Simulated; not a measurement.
# ZnCr2S4 (Kalininite): which magnetic order is lowest

Does ZnCr2S4 (Kalininite) prefer parallel or opposed moments?

Program: an electronic-structure code. Level of theory: PBE with U = 3.5 eV on Cr d; plane-wave spin-polarised DFT, collinear, default PAW files, self-consistent single point. Results are calculated unless marked as measured.

**1. The starting structure**

The structure is cubic, space group Fd-3m (No. 227). The conventional cell has a = 9.986 Å, b = 9.986 Å, c = 9.986 Å, α = 90.00°, β = 90.00°, γ = 90.00°. Nearest to Zn lie 4 S at 2.32 Å. Nearest to Cr lie 6 S at 2.41 Å. Nearest to S lie 1 Zn at 2.32 Å and 3 Cr at 2.41 Å. Farther neighbours and most contacts between anions are not listed.

**2. Run 1 (ferro ++++)**

The density is converged from the given moments; the state reached depends on that start.

All moments start parallel, the simplest order.

input.yaml reads:

```yaml
crystal:
  lattice:
    - [0.0, 4.993, 4.993]
    - [4.993, 0.0, 4.993]
    - [4.993, 4.993, 0.0]
  atoms:
    - { symbol: Zn, position: [0.0, 0.0, 0.0] }
    - { symbol: Zn, position: [0.25, 0.25, 0.25] }
    - { symbol: Cr, position: [0.625, 0.625, 0.625], spin: 3.0 }
    - { symbol: Cr, position: [0.125, 0.625, 0.625], spin: 3.0 }
    - { symbol: Cr, position: [0.625, 0.625, 0.125], spin: 3.0 }
    - { symbol: Cr, position: [0.625, 0.125, 0.625], spin: 3.0 }
    - { symbol: S, position: [0.3842, 0.3842, 0.3842] }
    - { symbol: S, position: [0.4026, 0.8658, 0.8658] }
    - { symbol: S, position: [0.3842, 0.3842, 0.8474] }
    - { symbol: S, position: [0.8658, 0.4026, 0.8658] }
    - { symbol: S, position: [0.8474, 0.3842, 0.3842] }
    - { symbol: S, position: [0.8658, 0.8658, 0.8658] }
    - { symbol: S, position: [0.3842, 0.8474, 0.3842] }
    - { symbol: S, position: [0.8658, 0.8658, 0.4026] }
magnetization:
  spin_polarized: true
kpoints:
  mp_grid: { grid: [4, 4, 4] }
hamiltonian:
  xc: pbe
  hubbard: { sites: [{ species: Cr, l: d, u_eff: 3.5 }] }
scf:
  occupations: { method: fermi_dirac, width: 0.1 }
checkpoint:
  write: ground.run
  compress: false
  write_wavefunctions: false
  write_every: 100000
```

The run is started by

```
> dft run input.yaml --threads 4 --pin off --max-ram 15360MiB --backend cpu --events-out ev --progress --plain --runs-dir out
```

Numbers of over 12 decimals in the logs are rounded to 6 here.

What it wrote:

```text
Zn: projections on atomic orbitals take those of the free atom [Ar] 3d10 4s2, of charge +0.00 (hamiltonian.pseudopotentials.projection_atoms); the dataset's partial waves leave at most 6.8e-7 of an orbital's norm unspanned inside its sphere
Cr: projections on atomic orbitals take those of the free atom [Ne] 3s2 3p6 3d5 4s1, of charge +0.00 (hamiltonian.pseudopotentials.projection_atoms); the dataset's partial waves leave at most 7.0e-7 of an orbital's norm unspanned inside its sphere
S: projections on atomic orbitals take those of the free atom [Ne] 3s2 3p4, of charge +0.00 (hamiltonian.pseudopotentials.projection_atoms); the dataset's partial waves leave at most 1.6e-7 of an orbital's norm unspanned inside its sphere
Engine: dft, aarch64-unknown-linux-gnu
Pseudopotentials: kind: paw
Pseudopotential: Zn, paw, valence charge 12, recommended cutoff 420 eV (normal), Zn.paw
Pseudopotential: Cr, paw, valence charge 14, recommended cutoff 420 eV (normal), Cr.paw
Pseudopotential: S, paw, valence charge 6, recommended cutoff 420 eV (normal), S.paw
Functional definition: PBE
  parameter kappa = 0.804
  parameter beta = 0.066725
  exchange = pbe_x(kappa = kappa, mu = beta*pi^2/3)
  correlation = pbe_c(beta = beta)
Crystal: 14 atoms, lattice volume = 248.951 Å³
Basis set: ecut = 420 eV, 4909 PW (Γ)
Bands: 84, of which v1, the nominal top of the filled ones, is band 64 counted from 1 (63 counted from 0)
Symmetry: 48 space group operations
Space group: Fd-3m (ITA 227), of the structure as read, at distance tolerance 6.3e-5 Å
Magnetic group: BNS 227.128 (UNI 1630), of the structure as read, at distance tolerance 6.3e-5 Å
k-points: 8 of 64
Non-local potential: Zn, projectors of the file, l = 0: 2, l = 1: 2, l = 2: 3, l = 3: 1
Non-local potential: Cr, projectors of the file, l = 0: 3, l = 1: 2, l = 2: 3, l = 3: 1
Non-local potential: S, projectors of the file, l = 0: 2, l = 1: 2, l = 2: 2
PAW form: soft (Blöchl's): semilocal exchange-correlation on the pseudo side does not see the compensation charge
PAW one-centre angular grid: Zn, 590 points (default); XC on 64 Gauss nodes
PAW one-centre angular grid: Cr, 590 points (default); XC on 64 Gauss nodes
PAW one-centre angular grid: S, 110 points (default); XC on 64 Gauss nodes
Initial density: superposition of atomic densities (chi_scale 0.1, normalization cell, long waves kept (reshape's long-wave potential 0.01 eV rms))
Starting moments: Σ|m| = 12 μB on 4 of 14 sites
Initial wavefunctions: pseudopotential atomic-orbital guess
Functional: x = pbe(κ = 0.804, μ = 0.219515), c = pbe(β = 0.066725)
SCF iter   1: F=—  HF=-27365.178585 eV  |F-HF|=—  |Δ(HF+E_count)|=         —  Δρ=3.24e-2 (↑3.24e-2 ↓2.98e-2)  dr2=5.66e0  dr2_m=8.80e-1  M=12.000 μB ∫|m|=14.718 μB  β_m=1.00  ethr=3.10e-3  ⟨swp⟩=6.7  Hψ=5121  notcnv=0  defer=1
preconditioner: auto → Resta (q_TF=auto, 2.442 Å⁻¹)  ε∞=7.4  [insulator: Δε(μ)=0.657 eV  Ē_g=9.110 eV  σ=0.100 eV  W_gap=0.91  n_scr=58 (ndim 8)  ℏωp=23.1 eV  f_vac=0.000  D(μ)=0.24/eV (n_scr^D=0)  ε∞_Penn≈7.4]
spin=Collinear: Resta preconditioning applied to the charge; magnetization (m = ρ↑ − ρ↓) channel mixes plain (no charge-response kernel on spin).
SCF iter   2: F=—  HF=-27367.112616 eV  |F-HF|=—  |Δ(HF+E_count)|=    1.93e0  Δρ=1.61e-2 (↑1.42e-2 ↓1.61e-2)  dr2=2.23e0  dr2_m=5.27e-2  M=12.000 μB ∫|m|=15.631 μB  β_m=1.00  ethr=3.10e-3  ⟨swp⟩=2.2  Hψ=2475  notcnv=0  defer=105
SCF iter   3: F=—  HF=-27367.374086 eV  |F-HF|=—  |Δ(HF+E_count)|=   2.61e-1  Δρ=7.34e-3 (↑7.34e-3 ↓6.93e-3)  dr2=5.43e-1  dr2_m=4.48e-3  M=12.000 μB ∫|m|=15.801 μB  β_m=1.00  ethr=1.74e-3  ⟨swp⟩=2.8  Hψ=1781  notcnv=0  defer=105
SCF iter   4: F=—  HF=-27367.659393 eV  |F-HF|=—  |Δ(HF+E_count)|=   2.85e-1  Δρ=2.38e-3 (↑2.38e-3 ↓2.12e-3)  dr2=4.70e-2  dr2_m=1.24e-3  M=12.000 μB ∫|m|=15.713 μB  β_m=0.30  ethr=4.24e-4  ⟨swp⟩=2.9  Hψ=1980  notcnv=0  defer=105
SCF iter   5: F=—  HF=-27367.894297 eV  |F-HF|=—  |Δ(HF+E_count)|=   2.35e-1  Δρ=1.52e-3 (↑1.23e-3 ↓1.52e-3)  dr2=1.18e-2  dr2_m=1.73e-3  M=12.000 μB ∫|m|=15.618 μB  β_m=0.30  ethr=3.67e-5  ⟨swp⟩=2.6  Hψ=2227  notcnv=0  defer=108
SCF iter   6: F=—  HF=-27368.025682 eV  |F-HF|=—  |Δ(HF+E_count)|=   1.31e-1  Δρ=1.43e-3 (↑1.43e-3 ↓1.25e-3)  dr2=2.40e-3  dr2_m=3.52e-3  M=12.000 μB ∫|m|=15.507 μB  β_m=0.30  ethr=9.23e-6  ⟨swp⟩=2.1  Hψ=1773  notcnv=0  defer=108
SCF iter   7: F=—  HF=-27368.099220 eV  |F-HF|=—  |Δ(HF+E_count)|=   7.35e-2  Δρ=1.44e-3 (↑1.44e-3 ↓1.32e-3)  dr2=2.75e-4  dr2_m=4.29e-3  M=12.000 μB ∫|m|=15.416 μB  β_m=0.30  ethr=1.87e-6  ⟨swp⟩=2.1  Hψ=2069  notcnv=0  defer=108
SCF iter   8: F=—  HF=-27368.140623 eV  |F-HF|=—  |Δ(HF+E_count)|=   4.14e-2  Δρ=1.78e-3 (↑1.78e-3 ↓1.21e-3)  dr2=1.23e-3  dr2_m=5.09e-3  M=12.000 μB ∫|m|=15.327 μB  β_m=0.30  ethr=2.15e-7  ⟨swp⟩=2.0  Hψ=2286  notcnv=0  defer=108
SCF iter   9: F=—  HF=-27368.165244 eV  |F-HF|=—  |Δ(HF+E_count)|=   2.46e-2  Δρ=1.80e-3 (↑1.80e-3 ↓1.14e-3)  dr2=1.76e-3  dr2_m=4.90e-3  M=12.000 μB ∫|m|=15.253 μB  β_m=0.30  ethr=2.15e-7  ⟨swp⟩=2.0  Hψ=2191  notcnv=0  defer=108
SCF iter  10: F=—  HF=-27368.182894 eV  |F-HF|=—  |Δ(HF+E_count)|=   1.76e-2  Δρ=2.84e-3 (↑2.84e-3 ↓5.34e-4)  dr2=1.88e-2  dr2_m=6.38e-3  M=12.000 μB ∫|m|=15.164 μB  β_m=0.30  ethr=2.15e-7  ⟨swp⟩=2.2  Hψ=2328  notcnv=0  defer=108
[...]
SCF iter  13: F=—  HF=-27368.199821 eV  |F-HF|=—  |Δ(HF+E_count)|=   3.85e-3  Δρ=1.21e-3 (↑1.21e-3 ↓7.48e-4)  dr2=7.95e-4  dr2_m=2.19e-3  M=12.000 μB ∫|m|=15.042 μB  β_m=0.30  ethr=2.15e-7  ⟨swp⟩=2.1  Hψ=1781  notcnv=0  defer=108
SCF iter  14: F=—  HF=-27368.202456 eV  |F-HF|=—  |Δ(HF+E_count)|=   2.64e-3  Δρ=9.93e-4 (↑4.17e-4 ↓9.93e-4)  dr2=1.29e-3  dr2_m=1.10e-3  M=12.000 μB ∫|m|=15.022 μB  β_m=0.30  ethr=2.15e-7  ⟨swp⟩=2.1  Hψ=2273  notcnv=0  defer=108
SCF iter  15: F=—  HF=-27368.203959 eV  |F-HF|=—  |Δ(HF+E_count)|=   1.50e-3  Δρ=8.71e-4 (↑8.71e-4 ↓6.63e-4)  dr2=1.53e-4  dr2_m=1.34e-3  M=12.000 μB ∫|m|=14.981 μB  β_m=0.30  ethr=2.15e-7  ⟨swp⟩=2.0  Hψ=2227  notcnv=0  defer=108
Mixer restart at iter 15: flushing history
spin-set hold released at iteration 15 (site moments contracting): the magnetisation degrees of freedom join the quasi-Newton model from the next iteration; the mixer history was flushed
SCF iter  16: F=—  HF=-27368.205213 eV  |F-HF|=—  |Δ(HF+E_count)|=   1.25e-3  Δρ=7.41e-4 (↑7.41e-4 ↓5.98e-4)  dr2=7.90e-5  dr2_m=1.02e-3  M=12.000 μB ∫|m|=14.956 μB  β_m=0.41  ethr=1.19e-7  ⟨swp⟩=2.0  Hψ=1780  notcnv=0  defer=108
SCF iter  17: F=—  HF=-27368.207870 eV  |F-HF|=—  |Δ(HF+E_count)|=   2.66e-3  Δρ=4.75e-4 (↑4.75e-4 ↓2.59e-4)  dr2=1.57e-4  dr2_m=3.05e-4  M=12.000 μB ∫|m|=14.864 μB  β_m=0.60  ethr=6.17e-8  ⟨swp⟩=2.5  Hψ=2545  notcnv=0  defer=109
SCF iter  18: F=—  HF=-27368.208412 eV  |F-HF|=—  |Δ(HF+E_count)|=   5.42e-4  Δρ=7.08e-5 (↑6.77e-5 ↓7.08e-5)  dr2=4.89e-5  dr2_m=5.52e-7  M=12.000 μB ∫|m|=14.791 μB  β_m=0.67  ethr=6.17e-8  ⟨swp⟩=2.5  Hψ=2445  notcnv=0  defer=109
SCF iter  19: F=—  HF=-27368.208433 eV  |F-HF|=—  |Δ(HF+E_count)|=   2.09e-5  Δρ=1.90e-5 (↑7.39e-6 ↓1.90e-5)  dr2=2.01e-6  dr2_m=1.58e-7  M=12.000 μB ∫|m|=14.793 μB  β_m=0.83  ethr=3.82e-8  ⟨swp⟩=2.2  Hψ=1822  notcnv=0  defer=106
SCF iter  20: F=—  HF=-27368.208435 eV  |F-HF|=—  |Δ(HF+E_count)|=   1.84e-6  Δρ=7.07e-6 (↑7.07e-6 ↓5.17e-6)  dr2=3.55e-7  dr2_m=1.02e-8  M=12.000 μB ∫|m|=14.794 μB  β_m=0.76  ethr=1.57e-9  ⟨swp⟩=2.0  Hψ=1872  notcnv=0  defer=106
SCF iter  21: F=-27368.208434 eV  HF=-27368.208435 eV  |F-HF|=8.30e-8  |Δ(HF+E_count)|=   5.56e-8  Δρ=3.03e-6 (↑3.03e-6 ↓2.48e-6)  dr2=3.98e-8  dr2_m=1.57e-9  M=12.000 μB ∫|m|=14.794 μB  ethr=7.81e-11  ⟨swp⟩=1.1  Hψ=3280  notcnv=0
SCF 1 converged in 21 iterations: F = -27368.208434 eV  dr2 = 3.98e-8
  greatest PAW one-centre occupation: 1.000 electrons in one spin orbital (limit 2), on the Cr atom at site 5 (counted from 0), in its partial waves of l = 0
SCF converged after 21 iterations
Magnetization: 12.0002 μB (70.0001 up, 57.9999 down)
Absolute magnetization: 14.7946 μB (∫|ρ↑−ρ↓|, with the PAW one-centre terms)
Spin contamination: 0.5446 ħ² per cell (⟨S²⟩ above its minimum at these occupations)
Per-site moments (μB) at R_I (Å): [(0.00245942, 0.957478), (0.00245942, 0.957478), (2.912766, 0.993356), (2.912766, 0.993356), (2.912766, 0.993356), (2.912766, 0.993356), (-0.127225, 0.957478), (-0.127225, 0.957478), (-0.127225, 0.957478), (-0.127225, 0.957478), (-0.127225, 0.957478), (-0.127225, 0.957478), (-0.127225, 0.957478), (-0.127225, 0.957478)]
Free energy (F): -27368.208434 eV
Harris-Foulkes:  -27368.208435 eV  (|F-HF|=8.30e-8)
Internal energy: -27368.206579 eV  (E = F + TS)
E sigma→0 (E₀):  -27368.207507 eV
Entropy (-TS):   -0.001855 eV (-0.132 meV/atom)
Fermi energy:    8.705543 eV
--- Per-component energies (eV) ---
  E_band       = -1042.951033
  E_kinetic    = 2487.832890
  E_local      = -12638.216152  (includes V_loc(G=0)·N_el)
  E_nonlocal   = 1780.320784
  E_hartree    = 5328.556013
  E_xc         = -1609.599686
  E_vxc        = -1515.346324  (∫ρ·V_xc dr)
  E_hubbard    = 7.600727  (on-site DFT+U / exact-exchange correction)
  E_vhub       = -17.509338  (the Hubbard potential's part of the band-sum identity)
  E_paw        = -13245.353016  (= ΣΔE_a)
  E_vpaw       = -1797.123525  (= ΣTr[D̂ρ^β])
  E_aug_tail   = 0.000831  (compensation charges beyond the density's cutoff)
  E_ewald      = -9479.348970
  E_smearing   = -0.001855  (= −TS)
  E_closure    = -0.000000  (closes the sum)
  Σ components = -27368.208434   (vs F -27368.208434, Δ=0.00e0)
Occupation matrices written to <dir>
```

Run time: 15 s. Hardware: 4 threads of Arm Neoverse V1, shared host; peak memory 1 GiB.

Site moment by atom:

| atom | site moment (μB) |
| --- | --- |
| Zn1 | 0.00 |
| Zn2 | 0.00 |
| Cr3 | 2.91 |
| Cr4 | 2.91 |
| Cr5 | 2.91 |
| Cr6 | 2.91 |
| S7 | -0.13 |
| S8 | -0.13 |
| S9 | -0.13 |
| S10 | -0.13 |
| S11 | -0.13 |
| S12 | -0.13 |
| S13 | -0.13 |
| S14 | -0.13 |

The run ends ferromagnetic, with moments up to 2.91 μB.

**3. Start 2: antiferro ++−−**

Opposed moments come next; the k mesh has the same density, so that energies compare.

To compare like with like, the orbital state of the lowest run so far is carried over.

input.yaml reads:

```yaml
crystal:
  lattice:
    - [0.0, 4.993, 4.993]
    - [4.993, 0.0, 4.993]
    - [4.993, 4.993, 0.0]
  atoms:
    - { symbol: Zn, position: [0.0, 0.0, 0.0] }
    - { symbol: Zn, position: [0.25, 0.25, 0.25] }
    - { symbol: Cr, position: [0.625, 0.625, 0.625], spin: 3.0 }
    - { symbol: Cr, position: [0.125, 0.625, 0.625], spin: 3.0 }
    - { symbol: Cr, position: [0.625, 0.625, 0.125], spin: -3.0 }
    - { symbol: Cr, position: [0.625, 0.125, 0.625], spin: -3.0 }
    - { symbol: S, position: [0.3842, 0.3842, 0.3842] }
    - { symbol: S, position: [0.4026, 0.8658, 0.8658] }
    - { symbol: S, position: [0.3842, 0.3842, 0.8474] }
    - { symbol: S, position: [0.8658, 0.4026, 0.8658] }
    - { symbol: S, position: [0.8474, 0.3842, 0.3842] }
    - { symbol: S, position: [0.8658, 0.8658, 0.8658] }
    - { symbol: S, position: [0.3842, 0.8474, 0.3842] }
    - { symbol: S, position: [0.8658, 0.8658, 0.4026] }
magnetization:
  spin_polarized: true
kpoints:
  mp_grid: { grid: [4, 4, 4] }
hamiltonian:
  xc: pbe
  hubbard:
    occupation_matrices:
      a2_more:
        matrix:
          - [0.5092, -0.0055, -0.0055, 0.0, -0.0109]
          - [-0.0055, 0.9867, -0.0009, -0.0095, 0.0009]
          - [-0.0055, -0.0009, 0.9867, 0.0095, 0.0009]
          - [0.0, -0.0095, 0.0095, 0.5092, 0.0]
          - [-0.0109, 0.0009, 0.0009, 0.0, 0.9867]
      a2_less:
        matrix:
          - [0.2622, -0.0001, -0.0001, 0.0, -0.0003]
          - [-0.0001, 0.0567, -0.001, -0.0003, 0.001]
          - [-0.0001, -0.001, 0.0567, 0.0003, 0.001]
          - [0.0, -0.0003, 0.0003, 0.2622, 0.0]
          - [-0.0003, 0.001, 0.001, 0.0, 0.0567]
      a3_more:
        matrix:
          - [0.5092, 0.0055, -0.0055, 0.0, 0.0109]
          - [0.0055, 0.9867, 0.0009, 0.0095, 0.0009]
          - [-0.0055, 0.0009, 0.9867, 0.0095, -0.0009]
          - [0.0, 0.0095, 0.0095, 0.5092, 0.0]
          - [0.0109, 0.0009, -0.0009, 0.0, 0.9867]
      a3_less:
        matrix:
          - [0.2622, 0.0001, -0.0001, 0.0, 0.0003]
          - [0.0001, 0.0567, 0.001, 0.0003, 0.001]
          - [-0.0001, 0.001, 0.0567, 0.0003, -0.001]
          - [0.0, 0.0003, 0.0003, 0.2622, 0.0]
          - [0.0003, 0.001, -0.001, 0.0, 0.0567]
      a4_more:
        matrix:
          - [0.5092, 0.0055, 0.0055, 0.0, -0.0109]
          - [0.0055, 0.9867, -0.0009, 0.0095, -0.0009]
          - [0.0055, -0.0009, 0.9867, -0.0095, -0.0009]
          - [0.0, 0.0095, -0.0095, 0.5092, 0.0]
          - [-0.0109, -0.0009, -0.0009, 0.0, 0.9867]
      a4_less:
        matrix:
          - [0.2622, 0.0001, 0.0001, 0.0, -0.0003]
          - [0.0001, 0.0567, -0.001, 0.0003, -0.001]
          - [0.0001, -0.001, 0.0567, -0.0003, -0.001]
          - [0.0, 0.0003, -0.0003, 0.2622, 0.0]
          - [-0.0003, -0.001, -0.001, 0.0, 0.0567]
      a5_more:
        matrix:
          - [0.5092, -0.0055, 0.0055, 0.0, 0.0109]
          - [-0.0055, 0.9867, 0.0009, -0.0095, -0.0009]
          - [0.0055, 0.0009, 0.9867, -0.0095, 0.0009]
          - [0.0, -0.0095, -0.0095, 0.5092, 0.0]
          - [0.0109, -0.0009, 0.0009, 0.0, 0.9867]
      a5_less:
        matrix:
          - [0.2622, -0.0001, 0.0001, 0.0, 0.0003]
          - [-0.0001, 0.0567, 0.001, -0.0003, -0.001]
          - [0.0001, 0.001, 0.0567, -0.0003, 0.001]
          - [0.0, -0.0003, -0.0003, 0.2622, 0.0]
          - [0.0003, -0.001, 0.001, 0.0, 0.0567]
    sites:
      - { site: 2, l: d, u_eff: 3.5, starting_ns: [{ spin: up, occupation_matrix: a2_more }, { spin: down, occupation_matrix: a2_less }] }
      - { site: 3, l: d, u_eff: 3.5, starting_ns: [{ spin: up, occupation_matrix: a3_more }, { spin: down, occupation_matrix: a3_less }] }
      - { site: 4, l: d, u_eff: 3.5, starting_ns: [{ spin: up, occupation_matrix: a4_less }, { spin: down, occupation_matrix: a4_more }] }
      - { site: 5, l: d, u_eff: 3.5, starting_ns: [{ spin: up, occupation_matrix: a5_less }, { spin: down, occupation_matrix: a5_more }] }
scf:
  occupations: { method: fermi_dirac, width: 0.1 }
  lower_state_search: "off"
checkpoint:
  write: ground.run
  compress: false
  write_wavefunctions: false
  write_every: 100000
```

What it wrote:

```text
Warning: crystal.symmetry: narrowed to the stabiliser of the occupation matrices — unitary ops 8 → 4, anti-unitary 8 → 4; lowered by the specified shells (site 2, l: d), (site 3, l: d), (site 4, l: d), (site 5, l: d); largest admitted image defect 4.4e-16, smallest excluded 1.1e-4 — at a rounding scale rather than a splitting's, so precision (not physics) most likely lowered the group: (i) a fixed point transcribed at too few decimals — re-emit the block at full precision (to 7 decimals or more, rounded to nearest) from a symmetrised source (a converged report's `n_mat` / `n_mat_spinor`) (of a frozen-density pass: [rest of the remark cut]
[...]
Crystal: 14 atoms, lattice volume = 248.951 Å³
Basis set: ecut = 420 eV, 4909 PW (Γ)
Bands: 84, of which v1, the nominal top of the filled ones, is band 64 counted from 1 (63 counted from 0)
Symmetry: 4 space group operations
k-points: 24 of 64
[...]
Starting moments: Σ|m| = 12 μB on 4 of 14 sites
[...]
SCF iter   1: F=—  HF=-27367.418718 eV  |F-HF|=—  |Δ(HF+E_count)|=         —  Δρ=3.73e-2 (↑3.73e-2 ↓3.73e-2)  dr2=8.53e0  dr2_m=1.14e0  M=0.000 μB ∫|m|=13.372 μB  β_m=1.00  ethr=3.10e-3  ⟨swp⟩=6.1  Hψ=15414  notcnv=0  defer=45
[...]
SCF iter  14: F=-27368.052266 eV  HF=-27368.052266 eV  |F-HF|=2.24e-9  |Δ(HF+E_count)|=   3.40e-8  Δρ=1.14e-6 (↑1.14e-6 ↓1.12e-6)  dr2=5.93e-9  dr2_m=1.25e-9  M=0.000 μB ∫|m|=14.137 μB  ethr=7.81e-11  ⟨swp⟩=3.0  Hψ=8623  notcnv=0
SCF 1 converged in 14 iterations: F = -27368.052266 eV  dr2 = 5.93e-9
[...]
SCF converged after 14 iterations
Magnetization: 0.0000 μB (64.0000 up, 64.0000 down)
Absolute magnetization: 14.1439 μB (∫|ρ↑−ρ↓|, with the PAW one-centre terms)
[...]
Per-site moments (μB) at R_I (Å): [(-1.020143321161808e-7, 0.957478), (-1.0201433230319047e-7, 0.957478), (2.850771, 0.993356), (2.850771, 0.993356), (-2.850771, 0.993356), (-2.850771, 0.993356), (0.038461, 0.957478), (0.038461, 0.957478), (-0.038462, 0.957478), (-0.038462, 0.957478), (0.038461, 0.957478), (0.038461, 0.957478), (-0.038462, 0.957478), (-0.038462, 0.957478)]
Free energy (F): -27368.052266 eV
[...]
Internal energy: -27368.050920 eV  (E = F + TS)
E sigma→0 (E₀):  -27368.051593 eV
Entropy (-TS):   -0.001346 eV (-0.096 meV/atom)
Fermi energy:    8.670981 eV
[...]
--- Specified on-site occupations, and those of the state reported ---
  electrons in the specified blocks: 18.6920 specified, 18.6870 found
  site 4 (l=d) ↓: largest change of an orbital's occupation 0.0294; electrons 3.9785 specified, 3.9479 found; spectral distance 0.0266
[...]
site 2 (l=d) ↑: largest change of an orbital's occupation 0.0294; electrons 3.9785 specified, 3.9479 found; spectral distance 0.0266
[...]
Occupation matrices written to <dir>
```

Run time: 32 s. Hardware: 4 threads; peak memory 1.5 GiB.

Site moment by atom:

| atom | site moment (μB) |
| --- | --- |
| Zn1 | 0.00 |
| Zn2 | 0.00 |
| Cr3 | 2.85 |
| Cr4 | 2.85 |
| Cr5 | -2.85 |
| Cr6 | -2.85 |
| S7 | 0.04 |
| S8 | 0.04 |
| S9 | -0.04 |
| S10 | -0.04 |
| S11 | 0.04 |
| S12 | 0.04 |
| S13 | -0.04 |
| S14 | -0.04 |

The run ends antiferromagnetic, with moments up to 2.85 μB, 11.2 meV an atom above the first run in free energy.

[end of part 1 of 2]

[Logs and program files are shortened in this print: banners, set-up blocks, solver, clock and traceback lines can be left out without a mark of their own.]

[Logs are printed without paths, hosts, clocks, repeated set-up lines and the standing remarks that a program may print on its own settings, such as how far it seeks lower states.]

[Hosts, paths, dates, database ids (printed as entryN), source tags and the programs' standing remarks are cut or masked in the printed files.]

[Where a cell is said to come from a database of computed structures, the database is the Materials Project.]
